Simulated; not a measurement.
## Rb2SiF6 (Fm-3m): V_Rb, q = +1

How does the lattice of Rb2SiF6 (Fm-3m) respond to V_Rb at charge +1, and which states lie at the filling edge? The model is a cell of 36 host atoms with 1 Rb taken out.

Calculated with an electronic-structure code; plane-wave PAW DFT, PBEsol; relaxation and single points of a defect supercell at fixed charge in a uniform background.

### 1. Starting point

The cell holds 35 atoms: 7 Rb, 4 Si and 24 F. Cell: a = 8.419 Å, b = 8.419 Å, c = 8.419 Å, α = 90.0°, β = 90.0°, γ = 90.0°. It derives from Rb2SiF6 (space group Fm-3m). Nearest the centre at fractional (0.750, 0.250, 0.250): F31 at 3.00 Å, F30 at 3.00 Å, F35 at 3.00 Å, F34 at 3.00 Å, F24 at 3.00 Å, F19 at 3.00 Å, F14 at 3.00 Å, F16 at 3.00 Å. The cell carries charge +1.

Screening for the image-charge correction: ε∞ = 1.95, ε0 = 5.55, computed on the host (DFPT, PBEsol).

The cell's shortest repeat is 8.4 Å.

Spin is on, and the cell's moment is fixed at 2 μB.

### 2. Relaxation, PBEsol

Each atom starts 0.05 Å or so off its site in a random direction: a symmetric start keeps its symmetry, and would miss off-centre moves and Jahn–Teller distortions. Forces are taken at the zone centre alone. The cell holds 1 electron fewer than the neutral one, with a uniform background that keeps it neutral on the whole. The moment is locked at 2 μB to get this spin state; other moments, where tried, are runs of their own.

A first try with fixed occupations did not converge (60 cycles in all, 15 s). This run has a Fermi–Dirac width of 0.01 eV.

Input file qp1_M2.relax_smeared/input.yaml:

```yaml
crystal:
  lattice:
    - [8.41925555, 0.0, 0.0]
    - [0.0, 8.41925555, 0.0]
    - [0.0, 0.0, 8.41925555]
  atoms:
    - { symbol: Rb, position: [0.25, 0.25, 0.75] }
    - { symbol: Rb, position: [0.25, 0.75, 0.25] }
    - { symbol: Rb, position: [0.75, 0.75, 0.75] }
    - { symbol: Rb, position: [0.25, 0.25, 0.25] }
    - { symbol: Rb, position: [0.25, 0.75, 0.75] }
    - { symbol: Rb, position: [0.75, 0.25, 0.75] }
    - { symbol: Rb, position: [0.75, 0.75, 0.25] }
    - { symbol: Si, position: [0.0, 0.0, 0.0] }
    - { symbol: Si, position: [0.0, 0.5, 0.5] }
    - { symbol: Si, position: [0.5, 0.0, 0.5] }
    - { symbol: Si, position: [0.5, 0.5, 0.0] }
    - { symbol: F, position: [0.0, 0.29734427, 0.5] }
    - { symbol: F, position: [0.0, 0.79734427, 0.0] }
    - { symbol: F, position: [0.5, 0.29734427, 0.0] }
    - { symbol: F, position: [0.5, 0.79734427, 0.5] }
    - { symbol: F, position: [0.0, 0.0, 0.20265573] }
    - { symbol: F, position: [0.0, 0.5, 0.70265573] }
    - { symbol: F, position: [0.5, 0.0, 0.70265573] }
    - { symbol: F, position: [0.5, 0.5, 0.20265573] }
    - { symbol: F, position: [0.0, 0.0, 0.79734427] }
    - { symbol: F, position: [0.0, 0.5, 0.29734427] }
    - { symbol: F, position: [0.5, 0.0, 0.29734427] }
    - { symbol: F, position: [0.5, 0.5, 0.79734427] }
    - { symbol: F, position: [0.0, 0.20265573, 0.0] }
    - { symbol: F, position: [0.0, 0.70265573, 0.5] }
    - { symbol: F, position: [0.5, 0.20265573, 0.5] }
    - { symbol: F, position: [0.5, 0.70265573, 0.0] }
    - { symbol: F, position: [0.29734427, 0.0, 0.5] }
    - { symbol: F, position: [0.29734427, 0.5, 0.0] }
    - { symbol: F, position: [0.79734427, 0.0, 0.0] }
    - { symbol: F, position: [0.79734427, 0.5, 0.5] }
    - { symbol: F, position: [0.20265573, 0.0, 0.0] }
    - { symbol: F, position: [0.20265573, 0.5, 0.5] }
    - { symbol: F, position: [0.70265573, 0.0, 0.5] }
    - { symbol: F, position: [0.70265573, 0.5, 0.0] }
  host:
    repeats: [1, 1, 1]
    atoms:
      - { symbol: Rb, position: [0.25, 0.25, 0.75] }
      - { symbol: Rb, position: [0.25, 0.75, 0.25] }
      # ... 34 more atoms of the perfect host
total_charge: 1
basis:
  ecutwfc: 420
  xc_grid: 2
hamiltonian:
  xc: pbesol
  pseudopotentials: { kind: paw, paw: { folder: soft_1 }, xc_functional: pbe }
kpoints:
  mp_grid: { grid: [1, 1, 1] }
magnetization:
  spin_polarized: true
  initial_magnetization: 2
  spin_locking: { lock_magnetization: hard }
scf:
  occupations: { method: fermi_dirac, width: 0.01 }
  max_iter: 60
output:
  forces: true
  charged_corrections:
    epsilon: 1.95
    static_epsilon: 5.55
    defect_position: [0.75, 0.25, 0.25]
relax:
  f_tol: 0.02
  max_steps: 80
  random_displacement: { amplitude: 0.05, seed: 6720 }
checkpoint:
  write: "../qp1_M2.relax_smeared.run"
  compress: false
  write_wavefunctions: true
  write_every: 100000
```

Command:

```sh
$ dft run input.yaml --threads 4 --pin off --max-ram 15073MiB --backend cpu --events-out ev --progress --plain --runs-dir out
```

Numbers of over 12 decimals in the logs are rounded to 6 here.

Output:

```text
[... repeated set-up lines and file paths are left out, and long positions are rounded to six places ...]
Engine: dft, aarch64-unknown-linux-gnu
Pseudopotentials: kind: paw
Pseudopotential: Rb, paw, valence charge 9, recommended cutoff 420 eV (normal), soft_1/Rb.paw
Pseudopotential: Si, paw, valence charge 4, recommended cutoff 420 eV (normal), soft_1/Si.paw
Pseudopotential: F, paw, valence charge 7, recommended cutoff 420 eV (normal), soft_1/F.paw
Functional definition: PBEsol
  exchange = pbesol_x
  correlation = pbesol_c
Crystal: 35 atoms, lattice volume = 596.789 Å³
Basis set: ecut = 420 eV, 11633 PW (Γ), exchange–correlation on 120×120×120 points (8 copies of the dense FFT grid, shifted against one another)
Bands: 159, of which v1, the nominal top of the filled ones, is band 123 counted from 1 (122 counted from 0)
Symmetry: 1 space group operations
k-points: 1
Non-local potential: Rb, projectors of the file, l = 0: 3, l = 1: 2, l = 2: 2
Non-local potential: Si, projectors of the file, l = 0: 2, l = 1: 2, l = 2: 1
Non-local potential: F, projectors of the file, l = 0: 2, l = 1: 2, l = 2: 1
PAW form: soft (Blöchl's): semilocal exchange-correlation on the pseudo side does not see the compensation charge
PAW frozen core: Rb, regenerated for the run's functional, and the local potential with it (the file was generated under x = pbe(κ = 0.804, μ = 0.219515), c = pbe(β = 0.066725))
PAW frozen core: Si, regenerated for the run's functional, and the local potential with it (the file was generated under x = pbe(κ = 0.804, μ = 0.219515), c = pbe(β = 0.066725))
PAW frozen core: F, regenerated for the run's functional, and the local potential with it (the file was generated under x = pbe(κ = 0.804, μ = 0.219515), c = pbe(β = 0.066725))
PAW one-centre angular grid: Rb, 110 points (default); XC on 64 Gauss nodes
PAW one-centre angular grid: Si, 110 points (default); XC on 64 Gauss nodes
PAW one-centre angular grid: F, 110 points (default); XC on 64 Gauss nodes
Initial density: superposition of atomic densities (chi_scale 0.1, normalization cell, long waves kept (reshape's long-wave potential 0.39 eV rms))
Starting moments: Σ|m| = 2 μB on 35 of 35 sites
Initial wavefunctions: pseudopotential atomic-orbital guess
Functional: x = pbesol(κ = 0.804, μ = 0.123457), c = pbesol(β = 0.046)
SCF iter   1: F=—  HF=-44276.837645 eV  |F-HF|=—  |Δ(HF+E_count)|=         —  Δρ=4.77e-2 (↑3.36e-2 ↓4.77e-2)  dr2=5.43e1  dr2_m=1.25e0  M=2.000 μB ∫|m|=2.093 μB  β_m=0.30  ethr=3.10e-3  ⟨swp⟩=7.0  Hψ=1486  notcnv=0  defer=40
preconditioner: auto → Resta (q_TF=auto, 2.354 Å⁻¹)  ε∞=3.2  [insulator: Δε(μ)=0.056 eV  Ē_g=15.496 eV  σ=0.010 eV  W_gap=0.88  n_scr=122 (ndim 8)  ℏωp=23.2 eV  f_vac=0.119  D(μ)=11.97/eV (n_scr^D=80)  ε∞_Penn≈3.2]
spin=Collinear: Resta preconditioning applied to the charge; magnetization (m = ρ↑ − ρ↓) channel mixes plain (no charge-response kernel on spin).
SCF iter   2: F=—  HF=-44266.667830 eV  |F-HF|=—  |Δ(HF+E_count)|=    1.02e1  Δρ=3.80e-2 (↑2.01e-2 ↓3.80e-2)  dr2=2.92e1  dr2_m=1.20e0  M=2.000 μB ∫|m|=2.139 μB  β_m=0.40  ethr=3.10e-3  ⟨swp⟩=3.0  Hψ=622  notcnv=0  defer=58
SCF iter   3: F=—  HF=-44262.933174 eV  |F-HF|=—  |Δ(HF+E_count)|=    3.73e0  Δρ=4.08e-2 (↑1.47e-2 ↓4.08e-2)  dr2=2.51e1  dr2_m=1.84e0  M=2.000 μB ∫|m|=2.212 μB  β_m=0.47  ethr=3.10e-3  ⟨swp⟩=3.0  Hψ=511  notcnv=0  defer=58
SCF iter   4: F=—  HF=-44260.178105 eV  |F-HF|=—  |Δ(HF+E_count)|=    2.76e0  Δρ=3.78e-2 (↑1.23e-2 ↓3.78e-2)  dr2=1.50e1  dr2_m=1.37e0  M=2.000 μB ∫|m|=2.240 μB  β_m=0.41  ethr=3.10e-3  ⟨swp⟩=3.0  Hψ=614  notcnv=0  defer=58
SCF iter   5: F=—  HF=-44257.444377 eV  |F-HF|=—  |Δ(HF+E_count)|=    2.73e0  Δρ=3.04e-2 (↑6.73e-3 ↓3.04e-2)  dr2=8.15e0  dr2_m=1.19e0  M=2.000 μB ∫|m|=2.251 μB  β_m=0.54  ethr=3.10e-3  ⟨swp⟩=4.0  Hψ=438  notcnv=0  defer=58
SCF iter   6: F=—  HF=-44257.100199 eV  |F-HF|=—  |Δ(HF+E_count)|=   3.44e-1  Δρ=3.22e-2 (↑7.40e-3 ↓3.22e-2)  dr2=9.07e0  dr2_m=1.13e0  M=2.000 μB ∫|m|=2.209 μB  β_m=0.44  ethr=3.10e-3  ⟨swp⟩=5.0  Hψ=500  notcnv=0  defer=52
SCF iter   7: F=—  HF=-44256.559531 eV  |F-HF|=—  |Δ(HF+E_count)|=   5.41e-1  Δρ=3.47e-2 (↑4.43e-3 ↓3.47e-2)  dr2=9.09e0  dr2_m=1.63e0  M=2.000 μB ∫|m|=2.327 μB  β_m=0.67  ethr=3.10e-3  ⟨swp⟩=4.0  Hψ=384  notcnv=0  defer=52
SCF iter   8: F=—  HF=-44256.882044 eV  |F-HF|=—  |Δ(HF+E_count)|=   3.23e-1  Δρ=3.88e-2 (↑4.44e-3 ↓3.88e-2)  dr2=1.37e1  dr2_m=1.85e0  M=2.000 μB ∫|m|=2.309 μB  β_m=0.49  ethr=3.10e-3  ⟨swp⟩=2.0  Hψ=382  notcnv=0  defer=52
SCF iter   9: F=—  HF=-44256.647347 eV  |F-HF|=—  |Δ(HF+E_count)|=   2.35e-1  Δρ=3.36e-2 (↑3.22e-3 ↓3.36e-2)  dr2=9.92e0  dr2_m=1.51e0  M=2.000 μB ∫|m|=2.325 μB  β_m=0.50  ethr=3.10e-3  ⟨swp⟩=2.0  Hψ=301  notcnv=0  defer=52
SCF iter  10: F=—  HF=-44256.417757 eV  |F-HF|=—  |Δ(HF+E_count)|=   2.30e-1  Δρ=2.79e-2 (↑3.15e-3 ↓2.79e-2)  dr2=5.75e0  dr2_m=9.98e-1  M=2.000 μB ∫|m|=2.233 μB  β_m=0.40  ethr=3.10e-3  ⟨swp⟩=1.0  Hψ=366  notcnv=0  defer=52
SCF iter  11: F=—  HF=-44256.289633 eV  |F-HF|=—  |Δ(HF+E_count)|=   1.28e-1  Δρ=1.98e-2 (↑2.62e-3 ↓1.98e-2)  dr2=3.89e0  dr2_m=4.92e-1  M=2.000 μB ∫|m|=2.223 μB  β_m=0.38  ethr=2.34e-3  ⟨swp⟩=2.0  Hψ=272  notcnv=0  defer=52
SCF iter  12: F=—  HF=-44256.227422 eV  |F-HF|=—  |Δ(HF+E_count)|=   6.22e-2  Δρ=2.08e-2 (↑1.90e-3 ↓2.08e-2)  dr2=4.77e0  dr2_m=5.62e-1  M=2.000 μB ∫|m|=2.221 μB  β_m=0.35  ethr=1.58e-3  ⟨swp⟩=1.5  Hψ=317  notcnv=0  defer=52
SCF iter  13: F=—  HF=-44256.207558 eV  |F-HF|=—  |Δ(HF+E_count)|=   1.99e-2  Δρ=1.66e-2 (↑2.00e-3 ↓1.66e-2)  dr2=1.89e0  dr2_m=3.56e-1  M=2.000 μB ∫|m|=2.213 μB  β_m=0.26  ethr=1.58e-3  ⟨swp⟩=2.0  Hψ=318  notcnv=0  defer=52
SCF iter  14: F=—  HF=-44256.174608 eV  |F-HF|=—  |Δ(HF+E_count)|=   3.30e-2  Δρ=9.87e-3 (↑1.52e-3 ↓9.87e-3)  dr2=6.45e-1  dr2_m=1.29e-1  M=2.000 μB ∫|m|=2.169 μB  β_m=0.26  ethr=7.67e-4  ⟨swp⟩=2.0  Hψ=269  notcnv=0  defer=52
SCF iter  15: F=—  HF=-44256.178729 eV  |F-HF|=—  |Δ(HF+E_count)|=   4.12e-3  Δρ=1.48e-2 (↑1.19e-3 ↓1.48e-2)  dr2=1.96e0  dr2_m=2.97e-1  M=2.000 μB ∫|m|=2.188 μB  β_m=0.22  ethr=2.62e-4  ⟨swp⟩=2.0  Hψ=332  notcnv=0  defer=52  recentre
SCF iter  16: F=—  HF=-44256.170606 eV  |F-HF|=—  |Δ(HF+E_count)|=   8.12e-3  Δρ=1.18e-2 (↑9.97e-4 ↓1.18e-2)  dr2=1.38e0  dr2_m=1.91e-1  M=2.000 μB ∫|m|=2.175 μB  β_m=0.19  ethr=2.62e-4  ⟨swp⟩=2.0  Hψ=268  notcnv=0  defer=52
SCF iter  17: F=—  HF=-44256.192546 eV  |F-HF|=—  |Δ(HF+E_count)|=   2.19e-2  Δρ=1.68e-2 (↑1.10e-3 ↓1.68e-2)  dr2=2.65e0  dr2_m=3.78e-1  M=2.000 μB ∫|m|=2.205 μB  β_m=0.14  ethr=2.62e-4  ⟨swp⟩=3.0  Hψ=282  notcnv=0  defer=52
[...]
SCF iter  23: F=-44256.578837 eV  HF=-44256.578837 eV  |F-HF|=3.07e-8  |Δ(HF+E_count)|=   1.00e-8  Δρ=3.34e-6 (↑2.27e-6 ↓3.34e-6)  dr2=7.34e-8  dr2_m=1.28e-8  M=2.000 μB ∫|m|=2.145 μB  ethr=4.07e-11  ⟨swp⟩=3.0  Hψ=774  notcnv=0
SCF 4 converged in 23 iterations: F = -44256.578837 eV  dr2 = 7.34e-8
relax step   4: F+E_penalty+E_count = -44256.57883744 eV  Δ(F+E_penalty+E_count) = -1.101e-3 eV  max|allowed force component| = 1.408e-3 eV/Å  Δτ_max = 0.0125 Å  (23 SCF iters, accepted)
NSCF: frozen V_eff on 1 k-points
the band table was solved once a step of the walk had ended and its energy, with any forces and stress, was formed, with the checks that follow a solve (1576 applications of the Hamiltonian). They found nothing against the state; [...]
SCF converged after 23 iterations
Stability checked in part: among states of this total moment the steps that led to this state did not find it unstable. No probe was made; neither looks for a lower state of another moment (fixed_total_moment; see scf.lower_state_search)
Magnetization: 2.0000 μB (124.0000 up, 122.0000 down)
Absolute magnetization: 2.1454 μB (∫|ρ↑−ρ↓|, with the PAW one-centre terms)
Spin contamination: 0.0010 ħ² per cell (⟨S²⟩ above its minimum at these occupations)
Per-site moments (μB) at R_I (Å): [(-0.000621063, 1.215116), (-0.000616186, 1.214329), (-0.000614624, 1.214744), [... 32 left out ...]
Free energy (F): -44256.578837 eV
Harris-Foulkes:  -44256.578837 eV  (|F-HF|=3.07e-8)
Internal energy: -44256.544761 eV  (E = F + TS)
E sigma→0 (E₀):  -44256.561799 eV
Entropy (-TS):   -0.034076 eV (-0.974 meV/atom)
Fermi energy:    -0.102245 (↑ 3.612690, ↓ -0.102245) eV
--- Per-component energies (eV) ---
  E_band       = -1844.748409
  E_kinetic    = 6201.259721
  E_local      = -22429.219114  (includes V_loc(G=0)·N_el)
  E_nonlocal   = 3498.212537
  E_hartree    = 8183.830330
  E_xc         = -2906.332134
  E_vxc        = -3444.887690  (∫ρ·V_xc dr)
  E_paw        = -24758.530684  (= ΣΔE_a)
  E_vpaw       = -2037.786336  (= ΣTr[D̂ρ^β])
  E_aug_tail   = 0.016635  (compensation charges beyond the density's cutoff)
  E_ewald      = -12047.792617
  E_core_change = 2.010566  (= ΣΔE_core)
  E_smearing   = -0.034076  (= −TS)
  E_closure    = 0.000000  (closes the sum)
  E_deformation_potential = 10.974119  (in the stress; not in F)
  Σ components = -44256.578837   (vs F -44256.578837, Δ=0.00e0)
--- Forces (eV/Å), atoms counted from 1 ---
  atom   1  Rb    -0.00131700     0.00049855     0.00010821
  atom   2  Rb    -0.00069062    -0.00013962    -0.00003650
  atom   3  Rb     0.00093952    -0.00032123     0.00007112
  atom   4  Rb    -0.00083035     0.00052153    -0.00015782
  atom   5  Rb    -0.00119720    -0.00020191     0.00063224
  atom   6  Rb     0.00081756     0.00024968    -0.00065127
  atom   7  Rb     0.00105068    -0.00019341     0.00026576
  atom   8  Si    -0.00132461     0.00068749    -0.00002563
  atom   9  Si     0.00064987     0.00024827    -0.00034870
  atom  10  Si     0.00005940    -0.00058293     0.00006542
  atom  11  Si     0.00028457    -0.00048299     0.00026860
  atom  12  F      0.00046509     0.00043174    -0.00078960
  atom  13  F     -0.00018690     0.00121556     0.00054468
  atom  14  F      0.00107657     0.00004554     0.00037226
  atom  15  F      0.00038648    -0.00000367    -0.00011483
  atom  16  F     -0.00072313     0.00063460    -0.00012301
  atom  17  F     -0.00047735     0.00006758    -0.00096531
  atom  18  F     -0.00032912     0.00066819    -0.00064049
  atom  19  F      0.00061219    -0.00101061     0.00042530
  atom  20  F     -0.00029351    -0.00083635     0.00049702
  atom  21  F      0.00046139    -0.00044939    -0.00041542
  atom  22  F      0.00028153     0.00082504    -0.00021333
  atom  23  F      0.00062648    -0.00005121     0.00016385
  atom  24  F     -0.00046087    -0.00037680     0.00066919
  atom  25  F     -0.00066292    -0.00053836    -0.00022455
  atom  26  F     -0.00042459     0.00001878    -0.00003630
  atom  27  F      0.00040759    -0.00081779     0.00051222
  atom  28  F      0.00107986     0.00026505     0.00008351
  atom  29  F      0.00140542    -0.00023372     0.00061638
  atom  30  F     -0.00030282     0.00021884     0.00055568
  atom  31  F      0.00020231    -0.00080261    -0.00111797
  atom  32  F     -0.00082665    -0.00004878     0.00017787
  atom  33  F      0.00007844     0.00034816    -0.00004880
  atom  34  F     -0.00088825     0.00113659    -0.00030147
  atom  35  F     -0.00003402    -0.00091700     0.00014599
  max |Σ_I F_I| component: 8.50e-5 eV/Å
--- Charged-cell corrections in eV (Makov–Payne, q = +1.000 e, ε = 5.550) ---
  F (periodic)     = -44256.578837  (uncorrected; the corrections below are reported, never added to it)
  E_corr1          = +0.437180  (monopole, q²α_M/2εL)
  F Makov-Payne    = -44256.141658  (F + E_corr1; no measured alignment; for a localised charge, not one spread in a band: unchecked)
  no potential alignment in this run, which stands beside a crystal: run the host's input off dft write-host-input, and read the two finished runs by dft place-levels (neither reads a slab, a wire or a sheet, whose cell leaves a vacuum)
--- Band table (eV) ---
  k-point 0 ↑: bands = ["-22.2817", "-22.0209", "-22.0207", "-21.9501", [... 151 left out ...] "13.0219", "13.0226", "13.0230", "13.1174"]
  k-point 0 ↓: bands = ["-22.2346", "-22.0188", "-22.0186", "-21.9495", [... 151 left out ...] "13.0354", "13.0361", "13.0365", "13.1335"]
--- Relaxed structure (4 steps of the walk, 4 accepted, 0 SCFs on fresh bases) ---
  F+E_penalty+E_count = -44256.57883744 eV   max|allowed force component| = 1.408e-3 eV/Å
  atoms:
    - { symbol: Rb, position: [0.250471, 0.249471, 0.749618] }
    - { symbol: Rb, position: [0.250293, 0.749499, 0.249781] }
    - { symbol: Rb, position: [0.750294, 0.749598, 0.749744] }
    - { symbol: Rb, position: [0.250407, 0.249506, 0.249756] }
    - { symbol: Rb, position: [0.250413, 0.749570, 0.749471] }
    - { symbol: Rb, position: [0.750260, 0.249495, 0.750048] }
    - { symbol: Rb, position: [0.750283, 0.749521, 0.249634] }
    - { symbol: Si, position: [0.002870, -0.002843, -0.002649] }
    - { symbol: Si, position: [0.002461, 0.501734, 0.502143] }
    - { symbol: Si, position: [0.498195, -0.002760, 0.501932] }
    - { symbol: Si, position: [0.497805, 0.501996, -0.002656] }
    - { symbol: F, position: [0.005242, 0.301293, 0.505123] }
    - { symbol: F, position: [0.004242, 0.794003, -0.004174] }
    - { symbol: F, position: [0.494875, 0.301545, -0.005491] }
    - { symbol: F, position: [0.496646, 0.794079, 0.503352] }
    - { symbol: F, position: [0.005826, -0.005888, 0.197794] }
    - { symbol: F, position: [0.004072, 0.503182, 0.705296] }
    - { symbol: F, position: [0.496779, -0.004168, 0.705096] }
    - { symbol: F, position: [0.494810, 0.505028, 0.197786] }
    - { symbol: F, position: [0.004231, -0.004109, 0.794194] }
    - { symbol: F, position: [0.005216, 0.504642, 0.301699] }
    - { symbol: F, position: [0.495247, -0.005732, 0.301492] }
    - { symbol: F, position: [0.496479, 0.503292, 0.794189] }
    - { symbol: F, position: [0.005807, 0.197610, -0.005476] }
    - { symbol: F, position: [0.004051, 0.704897, 0.503497] }
    - { symbol: F, position: [0.495389, 0.197675, 0.504860] }
    - { symbol: F, position: [0.496405, 0.705150, -0.004159] }
    - { symbol: F, position: [0.295025, -0.004046, 0.503331] }
    - { symbol: F, position: [0.294652, 0.503384, -0.004131] }
    - { symbol: F, position: [0.802419, -0.005759, -0.005553] }
    - { symbol: F, position: [0.802027, 0.504851, 0.505277] }
    - { symbol: F, position: [0.206018, -0.004249, -0.004083] }
    - { symbol: F, position: [0.205627, 0.502980, 0.503352] }
    - { symbol: F, position: [0.698637, -0.005849, 0.504884] }
    - { symbol: F, position: [0.698257, 0.504940, -0.005518] }
```

The job ended after 37 s (4 threads of Arm Neoverse V2, shared host; peak memory 0.86 GiB; 2.4 min of CPU time).

Relaxation path:

| step | energy less that of the first step (eV) | largest force component (eV/Å) |
| --- | --- | --- |
| 1 | 0.0000 | 1.3640 |
| 2 | -0.2290 | 0.8682 |
| 3 | -0.3900 | 0.0526 |
| 4 | -0.3911 | 0.0014 |

The atoms that moved most (Å, from the sites as typed, ahead of the random displacement, the mean shift of all atoms taken out):

| atom | dx | dy | dz | length |
| --- | --- | --- | --- | --- |
| F19 | -0.047 | 0.046 | -0.038 | 0.076 |
| F16 | 0.046 | -0.046 | -0.038 | 0.075 |
| F35 | -0.040 | 0.046 | -0.044 | 0.075 |
| F14 | -0.046 | 0.039 | -0.044 | 0.075 |
| F31 | 0.037 | 0.045 | 0.047 | 0.075 |
| F30 | 0.040 | -0.045 | -0.044 | 0.074 |
| F24 | 0.046 | -0.039 | -0.044 | 0.074 |
| F34 | -0.037 | -0.045 | 0.044 | 0.073 |

The relaxed structure:

```xyz
35
Lattice="8.4193 0.0000 0.0000 0.0000 8.4193 0.0000 0.0000 0.0000 8.4193" Properties=species:S:1:pos:R:3 pbc="T T T"
Rb    2.1088    2.1004    6.3112
Rb    2.1073    6.3102    2.1030
Rb    6.3169    6.3111    6.3123
Rb    2.1082    2.1007    2.1028
Rb    2.1083    6.3108    6.3100
Rb    6.3166    2.1006    6.3148
Rb    6.3168    6.3104    2.1017
Si    0.0242   -0.0239   -0.0223
Si    0.0207    4.2242    4.2277
Si    4.1944   -0.0232    4.2259
Si    4.1911    4.2264   -0.0224
F     0.0441    2.5367    4.2528
F     0.0357    6.6849   -0.0351
F     4.1665    2.5388   -0.0462
F     4.1814    6.6856    4.2378
F     0.0490   -0.0496    1.6653
F     0.0343    4.2364    5.9381
F     4.1825   -0.0351    5.9364
F     4.1659    4.2520    1.6652
F     0.0356   -0.0346    6.6865
F     0.0439    4.2487    2.5401
F     4.1696   -0.0483    2.5383
F     4.1800    4.2373    6.6865
F     0.0489    1.6637   -0.0461
F     0.0341    5.9347    4.2391
F     4.1708    1.6643    4.2505
F     4.1794    5.9368   -0.0350
F     2.4839   -0.0341    4.2377
F     2.4807    4.2381   -0.0348
F     6.7558   -0.0485   -0.0468
F     6.7525    4.2505    4.2541
F     1.7345   -0.0358   -0.0344
F     1.7312    4.2347    4.2378
F     5.8820   -0.0492    4.2507
F     5.8788    4.2512   -0.0465
```

The largest force component ends at 0.0014 eV/Å, within the tolerance of 0.02 eV/Å. The energy fell by 0.39 eV, counted from the randomly displaced start.

The atoms nearest to the centre after the run:

| atom | distance (Å) |
| --- | --- |
| F26 | 3.065 |
| F21 | 3.066 |
| F31 | 3.068 |
| F12 | 3.069 |
| F19 | 3.069 |
| F22 | 3.070 |
| F35 | 3.070 |
| F14 | 3.071 |
| F34 | 3.071 |
| F24 | 3.076 |
| F30 | 3.076 |
| F16 | 3.078 |

(Continued in part 2 of 2.)

[Logs are printed without paths, hosts, clocks, repeated set-up lines and the standing remarks that a program may print on its own settings, such as how far it seeks lower states.]

[Hosts, paths, dates, database ids (printed as entryN), source tags and the programs' standing remarks are cut or masked in the printed files.]

[A defect's name tells the site on which it was built; relaxed atoms can leave that site.]

[For some hosts the program warned that the k-mesh of the response run may be too coarse for force constants and the static dielectric constant; such warnings are not shown here.]
